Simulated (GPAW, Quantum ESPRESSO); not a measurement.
# Core-hole calculation of the Zn K edge in ZnO (zincite, P6_3mc), part 6 of 6

Do two independent programs agree on the Zn K edge of ZnO (zincite, P6_3mc)? The same cell and functional are run with XSpectra and with GPAW.

Quantum ESPRESSO 7.5 and GPAW 26.7.0; core-hole supercells, plane-wave PAW PBE.

So far. Step 13 (Spectrum with FCH, Zn atom 1 (GPAW)): Main maxima below 30 eV (height): 10.6 eV (2.09) and 21.2 eV (1.16).  Step 13 (Spectrum with FCH, Zn atom 1 (GPAW)): The hole costs E(hole) − E(ground) = 9685.35 eV, and the lowest empty level of the hole cell on the spectrum's mesh lies at 4.63 eV, which puts the zero at 9689.98 eV. One term is added: -30.96 eV, since the hole is spin-paired here and a spin-polarised one costs that much less in the free atom (computed apart).

## Step 14: Excitation energy, Zn atom 1 (GPAW)

Level of this step: plane-wave PAW DFT, PBE, self-consistent field (GPAW).

With the excited electron kept in the cell the system stays neutral, and the energy difference is an excitation energy by itself. In a small cell that electron takes up a good share of the lowest empty band, or all of one, which shifts the value from the true onset.

Changed against the first core-hole run: core hole to XCH, with the smearing that suits a partly filled band.

Contents of scf.py:

```python
import numpy as np
from ase import Atoms
from ase.parallel import parprint, paropen
from gpaw import GPAW, PW, FermiDirac, Mixer, MixerDif, setup_paths
from gpaw.test import gen
setup_paths.insert(0, '.')
gen('Zn', name='fch1s', xcname='PBE', corehole=(1, 0, 1), write_xml=True)
from gpaw.mpi import world
world.barrier()

atoms = Atoms('Zn16O16',
    cell=[[-4.873962, 2.81398327, 5.205709],
     [4.873962, -2.81398327, 5.205709],
     [3.249308, 5.62796655, 5.205709]],
    scaled_positions=[[0.79166667, 0.95833333, 0.25],
     [0.29166667, 0.45833333, 0.25],
     [0.41666667, 0.08333333, 0.5],
     [0.91666667, 0.58333333, 0.5],
     [0.04166667, 0.20833333, 0.75],
     [0.54166667, 0.70833333, 0.75],
     [0.66666667, 0.33333333, 0],
     [0.16666667, 0.83333333, 0],
     [0.20833333, 0.04166667, 0.25],
     [0.70833333, 0.54166667, 0.25],
     [0.83333333, 0.16666667, 0.5],
     [0.33333333, 0.66666667, 0.5],
     [0.45833333, 0.29166667, 0.75],
     [0.95833333, 0.79166667, 0.75],
     [0.08333333, 0.41666667, 0],
     [0.58333333, 0.91666667, 0],
     [0.39783833, 0.23117167, 0.25],
     [0.89783833, 0.73117167, 0.25],
     [0.02283833, 0.35617167, 0.5],
     [0.52283833, 0.85617167, 0.5],
     [0.64783833, 0.48117167, 0.75],
     [0.14783833, 0.98117167, 0.75],
     [0.27283833, 0.60617167, 0],
     [0.77283833, 0.10617167, 0],
     [0.98117167, 0.14783833, 0.25],
     [0.48117167, 0.64783833, 0.25],
     [0.60617167, 0.27283833, 0.5],
     [0.10617167, 0.77283833, 0.5],
     [0.23117167, 0.39783833, 0.75],
     [0.73117167, 0.89783833, 0.75],
     [0.85617167, 0.52283833, 0],
     [0.35617167, 0.02283833, 0]],
    pbc=True)
atoms.calc = calc = GPAW(legacy_gpaw=True, mode=PW(500, force_complex_dtype=True), xc='PBE', setups={0: 'fch1s'},
    kpts={'size': (3, 3, 3), 'gamma': True}, occupations=FermiDirac(0.04),
    charge=-1, mixer=Mixer(0.1, 5, 50), maxiter=150,
    convergence={'density': 0.0001, 'eigenstates': 1e-6}, txt='scf.txt')
energy = atoms.get_potential_energy() + calc.get_reference_energy()
ef = calc.get_fermi_level()
out = dict(energy=energy, fermi=ef, forces=atoms.get_forces().tolist())
parprint(f'all-electron energy {energy:.4f} eV, Fermi level {ef:.4f} eV')
ev = np.array([[calc.get_eigenvalues(k, s) for k in range(len(calc.get_ibz_k_points()))] for s in range(calc.get_number_of_spins())])
out['homo'], out['lumo'], out['counts'] = ev[ev < ef].max(), ev[ev > ef].min(), sorted(set((ev < ef).sum((0, 2)).tolist()))
out['filled'] = (ev[:, 0] < ef).sum(1).tolist()
import json
with paropen('out.json', 'w') as f:
    json.dump(out, f)
```

Launch:

```sh
OMP_NUM_THREADS=1 mpirun -n 4 gpaw python scf.py
```

Numbers of over 12 decimals in the logs are rounded to 6 here.

Log:

```text
Input parameters:
  charge: -1
  convergence: {density: 0.0001,
                eigenstates: 1e-06}
  kpts: {gamma: True,
         size: (3, 3, 3)}
  maxiter: 150
  mixer: {backend: pulay,
          beta: 0.1,
          method: separate,
          nmaxold: 5,
          weight: 50}
  mode: {ecut: 500.0,
         force_complex_dtype: True,
         name: pw}
  occupations: {fixmagmom: False,
[...]
*s    :     0.408134
4p(0) :    -0.335189     1.021145
*p    :     0.664811
3d(10):    -1.022506     0.095327
*d    :    -0.022506
--------------------------------

Diagonalizing with gridspacing h=0.050

state   all-electron     PAW
-------------------------------
4s:      -0.591866    -0.592148
4p:      -0.335189    -0.335391
3d:      -1.022506    -1.022962
*f:                   -0.019081
-------------------------------
all-electron energy -804884.7096 eV, Fermi level 6.1769 eV
[key lines of the parts left out:]
Converged after 14 iterations.
Dipole moment: (-0.003030, -0.446923, -0.084592) |e|*Ang
Free energy:   -148.621435
Fermi level: 6.17693
```

Hardware: 4 MPI ranks of Arm Neoverse V1, shared host.

The total-energy difference is 9691.14 eV. With the free-atom term of -30.96 eV for this edge, the photon energy is 9660.18 eV.

## Step 15: The two programs side by side

The line shapes differ (Lorentzian half width 0.83 eV up to 4 eV, rising linearly to 1.75 eV at 25 eV (not a setting of the program: the run's 0.4 eV curve was folded afterwards with a further Lorentzian), against Gaussian full width 1.67 eV up to 4 eV, rising linearly to 3.5 eV at 25 eV), so both get a further Gaussian of 1.5 eV full width before they are compared; the Lorentzian tails remain.

| E (eV) | XSpectra | GPAW |
| --- | --- | --- |
| -2.00 | 0.07 | 0.00 |
| -1.25 | 0.08 | 0.00 |
| -0.50 | 0.09 | 0.00 |
| 0.25 | 0.12 | 0.00 |
| 1.00 | 0.15 | 0.02 |
| 1.75 | 0.21 | 0.05 |
| 2.50 | 0.30 | 0.15 |
| 3.25 | 0.46 | 0.34 |
| 4.00 | 0.67 | 0.63 |
| 4.75 | 0.88 | 0.92 |
| 5.50 | 1.04 | 1.12 |
| 6.25 | 1.16 | 1.24 |
| 7.00 | 1.25 | 1.32 |
| 7.75 | 1.32 | 1.39 |
| 8.50 | 1.43 | 1.52 |
| 9.25 | 1.57 | 1.74 |
| 10.00 | 1.69 | 1.95 |
| 10.75 | 1.71 | 2.01 |
| 11.50 | 1.63 | 1.88 |
| 12.25 | 1.47 | 1.63 |
| 13.00 | 1.29 | 1.34 |
| 13.75 | 1.15 | 1.12 |
| 14.50 | 1.03 | 0.94 |
| 15.25 | 0.93 | 0.79 |
| 16.00 | 0.85 | 0.68 |
| 16.75 | 0.82 | 0.64 |
| 17.50 | 0.84 | 0.67 |
| 18.25 | 0.88 | 0.76 |
| 19.00 | 0.95 | 0.88 |
| 19.75 | 1.03 | 1.01 |
| 20.50 | 1.08 | 1.10 |
| 21.25 | 1.11 | 1.14 |
| 22.00 | 1.09 | 1.12 |
| 22.75 | 1.05 | 1.07 |
| 23.50 | 1.01 | 1.00 |
| 24.25 | 0.98 | 0.94 |
| 25.00 | 0.94 | 0.88 |
| 25.75 | 0.90 | 0.83 |
| 26.50 | 0.87 | 0.78 |
| 27.25 | 0.85 | 0.76 |
| 28.00 | 0.85 | 0.77 |
| 28.75 | 0.86 | 0.77 |
| 29.50 | 0.85 | 0.78 |
| 30.25 | 0.84 | 0.76 |
| 31.00 | 0.81 | 0.73 |
| 31.75 | 0.78 | 0.69 |

|  | XSpectra | GPAW |
| --- | --- | --- |
| k mesh of the spectrum | 3×3×3 | 3×3×3 |
| cutoff (eV) | 844 | 500 |
| highest intensity below 24 eV after the common broadening, eV (height) | 10.5 (1.72) | 10.6 (2.02) |
| core time, hole field and spectrum | 2 h | – |

## Step 16: With and without the hole

XSpectra's curves. Both curves are counted from their own zero, so only the shift of weight within the empty states shows.

| E (eV) | no hole | FCH |
| --- | --- | --- |
| -2.0 | 0.06 | 0.07 |
| -1.0 | 0.07 | 0.08 |
| 0.0 | 0.08 | 0.10 |
| 1.0 | 0.11 | 0.14 |
| 2.0 | 0.14 | 0.22 |
| 3.0 | 0.21 | 0.37 |
| 4.0 | 0.32 | 0.67 |
| 5.0 | 0.46 | 0.97 |
| 6.0 | 0.54 | 1.13 |
| 7.0 | 0.69 | 1.27 |
| 8.0 | 0.84 | 1.33 |
| 9.0 | 1.00 | 1.52 |
| 10.0 | 1.31 | 1.73 |
| 11.0 | 1.61 | 1.73 |
| 12.0 | 1.93 | 1.56 |
| 13.0 | 2.08 | 1.27 |
| 14.0 | 1.85 | 1.11 |
| 15.0 | 1.60 | 0.95 |
| 16.0 | 1.32 | 0.83 |
| 17.0 | 1.16 | 0.81 |
| 18.0 | 1.11 | 0.85 |
| 19.0 | 1.12 | 0.95 |
| 20.0 | 1.24 | 1.06 |
| 21.0 | 1.37 | 1.12 |
| 22.0 | 1.43 | 1.10 |
| 23.0 | 1.39 | 1.03 |
| 24.0 | 1.37 | 0.99 |
| 25.0 | 1.43 | 0.94 |
| 26.0 | 1.41 | 0.88 |
| 27.0 | 1.36 | 0.85 |
| 28.0 | 1.32 | 0.85 |
| 29.0 | 1.29 | 0.86 |
| 30.0 | 1.25 | 0.85 |
| 31.0 | 1.25 | 0.82 |
| 32.0 | 1.22 | 0.77 |

With each curve scaled to its own mean, the area from −2 to 6 eV with the hole is 3.2 against 1.7, and the centre of weight from −1 to 20 eV moves by -1.5 eV: the hole pulls the absorber's empty states down.

## Step 17: Against the measurement

Features are paired by their description (first, strongest, rising edge, steepest rise) or, failing that, by nearness after a common offset; their character isn't checked. The paper's energy calibration isn't stated.

GPAW PBE (Gaussian full width 1.67 eV up to 4 eV, rising linearly to 3.5 eV at 25 eV):

| measured feature | measured (eV) | computed feature | computed (eV) | difference (eV) |
| --- | --- | --- | --- | --- |
| Zn K-edge, absorption maximum (white line) of the equilibrium XANES spectrum | 9669 | strongest maximum | 9669.6 | +0.6 |

## Step 18: Runs not followed above

These runs aren't followed: redraws of a spectrum that repeat one shown, runs with a planted fault or a state judged unsound, or a program's part that gave no sound spectrum.

| program | step | status | elapsed |
| --- | --- | --- | --- |
| Quantum ESPRESSO | no core hole, redrawn | converged | 3.8 s |
| Quantum ESPRESSO | spectrum with FCH, redrawn | converged | 2.6 s |

## Step 19: Summary of results

* absorber and edge: Zn K, atom 1 of the ground-state input (counted from 1)
* surroundings: 4 O at 1.97 Å (tetrahedral, site symmetry 3m)
* highest intensity below 24 eV (XSpectra, narrow line): 10.5 eV above the zero, height 1.75

**Reading.** GPAW PBE lies 0.6 eV above the measured energy. Energy scales of different experiments differ by up to about 1 eV. The two programs agree on the overall shape: 13 % r.m.s. remains over the first 14 eV after a relative shift of 0.0 eV. What differs may come from the PAW partial waves, meshes, cutoffs and line shapes. In XSpectra the Zn K edge of atom 1, with 4 O at 1.97 Å (tetrahedral, site symmetry 3m), has its highest intensity of the first 24 eV at 10.5 eV above the zero, 1.8 times the mean level of the first 20 eV (Lorentzian half width 0.83 eV up to 4 eV, rising linearly to 1.75 eV at 25 eV (not a setting of the program: the run's 0.4 eV curve was folded afterwards with a further Lorentzian)). In XSpectra: With each curve scaled to its own mean, the area from −2 to 6 eV with the hole is 3.2 against 1.7, and the centre of weight from −1 to 20 eV moves by -1.5 eV: the hole pulls the absorber's empty states down. In GPAW: With each curve scaled to its own mean, the area from −2 to 6 eV with the hole is 2.5 against 1.0, and the centre of weight from −1 to 20 eV moves by -1.8 eV: the hole pulls the absorber's empty states down. The quadrupole part peaks at 20.9 eV with 0.2 % of the dipole spectrum's mean level. In GPAW the neutral-cell energy lies +1.2 eV from the charged-cell zero, a gap made of the charged-cell error and of where the added electron settles. In XSpectra, at the Zn K edge of atom 1 polarisation matters most near 11.2 eV, where the curves differ by 0.9 on this scale. Lifetime broadening is put in by hand, and intensities beyond about 20 eV depend on it and on the partial waves. The structure is a published determination, not relaxed.

[Banner, clock and machine lines of the logs are left out without a mark of their own.]

[Logs are printed without paths, hosts, clocks, repeated set-up lines and the standing remarks that a program may print on its own settings, such as how far it seeks lower states.]

[Hosts, paths, dates, database ids (printed as entryN), source tags and the programs' standing remarks are cut or masked in the printed files.]

[Lists of maxima count a maximum above −3 eV only where it reaches 4 % of the highest in the window and stands out from its surroundings by 2 % of it (1.5 % where it reaches 55 %); shoulders and weaker maxima are passed over, and of the rest the first, up to two pre-edge ones and the few strongest are named.]
